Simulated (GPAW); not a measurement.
## CaC2 (Immm): G0W0 on several meshes in GPAW

Wanted: mesh dependence and cost of G0W0 for CaC2 (Immm).

Method: LDA and many-body steps on it, plane waves, in GPAW 26.7.0.

Report form: the programs' logs are mostly left out.

## 1. Starting point

The structure is orthorhombic, space group Immm (No. 71). The conventional cell has a = 3.790 Å, b = 4.887 Å, c = 5.360 Å, α = 90.00°, β = 90.00°, γ = 90.00°. Nearest to Ca lie 8 C at 2.62 to 2.75 Å. C has 1 C at 1.26 Å and 4 Ca at 2.62 to 2.75 Å nearest. Farther neighbours are not listed.

Structure file:

```xyz
3
Lattice="-1.8949 2.4433 2.6801 1.8949 -2.4433 2.6801 1.8949 2.4433 -2.6801" Properties=species:S:1:pos:R:3 pbc="T T T"
Ca    0.0000    0.0000    0.0000
C     1.8949    1.8141    0.0000
C     0.0000    0.6292    2.6801
```

The cell and positions are those that the Materials Project relaxed with its own functionals (PBE, PBE+U or r2SCAN), kept fixed.

## 2. Empty states on the mesh, 4×4×4 mesh, 238 bands

This step: GPAW 26.7.0; DFT, LDA, plane waves, PAW.

The sums over transitions need many empty states on a uniform mesh; this step solves for them.

The input, run.py:

```python
import json
import numpy as np
from gpaw.mpi import world
from gpaw import GPAW

calc = GPAW('gs.gpw').fixed_density(kpts={'size': (4, 4, 4), 'gamma': True},
    parallel={'domain': 1, 'band': 1},
    txt='nscf.txt')
calc.diagonalize_full_hamiltonian(nbands=238)
calc.write('full.gpw', mode='all')
res = {}
kpts = calc.get_ibz_k_points()
res['kpts'] = kpts
res['eigenvalues'] = [calc.get_eigenvalues(kpt=k) for k in range(len(kpts))]
res['n_electrons'] = calc.get_number_of_electrons()

if world.rank == 0:
    with open('result.json', 'w') as f:
        json.dump(res, f, default=lambda x: x.tolist())
```

Command:

```sh
$ mpirun -n 4 gpaw python run.py
```

Wall time 26 s (4 MPI ranks of Arm Neoverse V2, shared host); peak memory 1.6 GiB; 1.7 min of CPU time.

Numbers from this step:

| Item | Value |
| --- | --- |
| gap | 2.266 eV |
| k of the valence top | 0.25, -0.25, 0.25 |
| k of the conduction bottom | 0, 0, 0 |
| least direct gap | 2.555 eV |
| k points computed | 18 |
| lowest point of the top converged band, above the valence top | 150.5074 eV |

On this mesh the gap is 2.266 eV.

## 3. 4×4×4

Now the one-shot GW correction: screening in the RPA, then the self-energy of the levels asked for.

This step: G0W0 on LDA, plane waves, PAW.

The input, run.py:

```python
import json
import numpy as np
from gpaw.mpi import world
from gpaw.response.g0w0 import G0W0

gw = G0W0('full.gpw',
    filename='gw',
    kpts=[0, 3],
    bands=(7, 11),
    ecut=48,
    nbands=37,
    integrate_gamma='WS',
    ppa=True)
gw.calculate()
res = {mode: {k: v for k, v in r.items() if k != 'sigma_eskwn'}
       for mode, r in gw.all_results.items()}

if world.rank == 0:
    with open('result.json', 'w') as f:
        json.dump(res, f, default=lambda x: x.tolist())
```

Command:

```sh
$ mpirun -n 4 gpaw python run.py
```

Wall time 17 s (4 MPI ranks); peak memory 1.1 GiB; 68 s of CPU time.

This step gave:

```
G0W0 gap on the points computed              : 4.355 eV
least direct G0W0 gap on the computed points : 4.678 eV
Z at the valence top                         : 0.7868
Z at the conduction bottom                   : 0.8235
starting gap on the mesh                     : 2.266 eV
k of the valence top                         : 0.25, -0.25, 0.25
k of the conduction bottom                   : 0, 0, 0
```

The gap on the mesh goes from 2.27 eV to 4.35 eV, a correction of +2.09 eV.

## 4. Empty states on the mesh, 6×6×6 mesh, 47 bands

This step: DFT, LDA, plane waves, PAW.

The input, run.py:

```python
import json
import numpy as np
from gpaw.mpi import world
from gpaw import GPAW

calc = GPAW('gs.gpw').fixed_density(kpts={'size': (6, 6, 6), 'gamma': True},
    nbands=54,
    convergence={'bands': 47},
    txt='nscf.txt')
calc.write('full.gpw', mode='all')
res = {}
kpts = calc.get_ibz_k_points()
res['kpts'] = kpts
res['eigenvalues'] = [calc.get_eigenvalues(kpt=k) for k in range(len(kpts))]
res['n_electrons'] = calc.get_number_of_electrons()

if world.rank == 0:
    with open('result.json', 'w') as f:
        json.dump(res, f, default=lambda x: x.tolist())
```

Command:

```sh
$ mpirun -n 4 gpaw python run.py
```

The job ended after 22 s (4 MPI ranks; peak memory 0.76 GiB; 86 s of CPU time).

Numbers from this step:

| Item | Value |
| --- | --- |
| gap | 2.319 eV |
| k of the valence top | 0.3333, -0.1667, 0.1667 |
| k of the conduction bottom | 0, 0, 0 |
| least direct gap | 2.555 eV |
| k points computed | 46 |
| lowest point of the top converged band, above the valence top | 40.61 eV |

On this mesh the gap is 2.319 eV.

## 5. 6×6×6

This step: G0W0 on LDA, plane waves, PAW.

The input, run.py:

```python
import json
import numpy as np
from gpaw.mpi import world
from gpaw.response.g0w0 import G0W0

gw = G0W0('full.gpw',
    filename='gw',
    kpts=[0, 15],
    bands=(7, 11),
    ecut=48,
    nbands=37,
    integrate_gamma='WS',
    ppa=True)
gw.calculate()
res = {mode: {k: v for k, v in r.items() if k != 'sigma_eskwn'}
       for mode, r in gw.all_results.items()}

if world.rank == 0:
    with open('result.json', 'w') as f:
        json.dump(res, f, default=lambda x: x.tolist())
```

Command:

```sh
$ mpirun -n 4 gpaw python run.py
```

Run time: 1.7 min. Hardware: 4 MPI ranks; peak memory 1.5 GiB.

This step gave:

```yaml
g0w0_gap_on_the_points_computed: 4.419 eV
least_direct_g0w0_gap_on_the_computed_points: 4.674 eV
z_at_the_valence_top: 0.7871
z_at_the_conduction_bottom: 0.8237
starting_gap_on_the_mesh: 2.319 eV
k_of_the_valence_top: 0.3333, -0.1667, 0.1667
k_of_the_conduction_bottom: 0, 0, 0
```

Against G0W0 in GPAW (4×4×4 mesh, 37 bands, screening to 48 eV, Godby-Needs plasmon pole), the gap moves by +0.065 eV.

## 6. The runs together

Times are wall times on 4 MPI ranks of Arm Neoverse V2, shared host, good to a factor of about two.

```tsv
run	mesh	bands	screening cutoff (eV)	DFT gap (eV)	gap on the mesh (eV)	direct (eV)	time
4×4×4	4×4×4	37	48	2.266	4.355	4.678	17 s
6×6×6	6×6×6	37	48	2.319	4.419	4.674	1.7 min
```

## 7. What came out

```yaml
4x4x4: 4.355 eV
6x6x6: 4.419 eV
known_limits: not at the basis limit; coarse k mesh
```

What this shows: 6×6×6: +0.065 eV against 4×4×4, +0.053 eV of it in the start. Bands and cutoff are finite, so the gap is not at the basis limit. The miss can reach some tenths of an eV and take either sign; the mesh is an error of its own. These stock PAW sets were not made for GW. In the G0W0 runs levels were corrected at 2 k points alone, so a gap called «on the mesh» is the least over those, and an edge elsewhere would be missed. The 4×4×4 mesh is coarse for this cell, which bears on the long-range parts of exchange and screening.

[Paths, hosts, dates, memory and timing lines, banners, echoed tables and standing remarks are left out of the program output.]

[Logs are printed without paths, hosts, clocks, repeated set-up lines and the standing remarks that a program may print on its own settings, such as how far it seeks lower states.]

[Runs of the session that timed out or met a known fault of the program may be left out.]

[Hosts, paths, dates, database ids (printed as entryN), source tags and the programs' standing remarks are cut or masked in the printed files.]
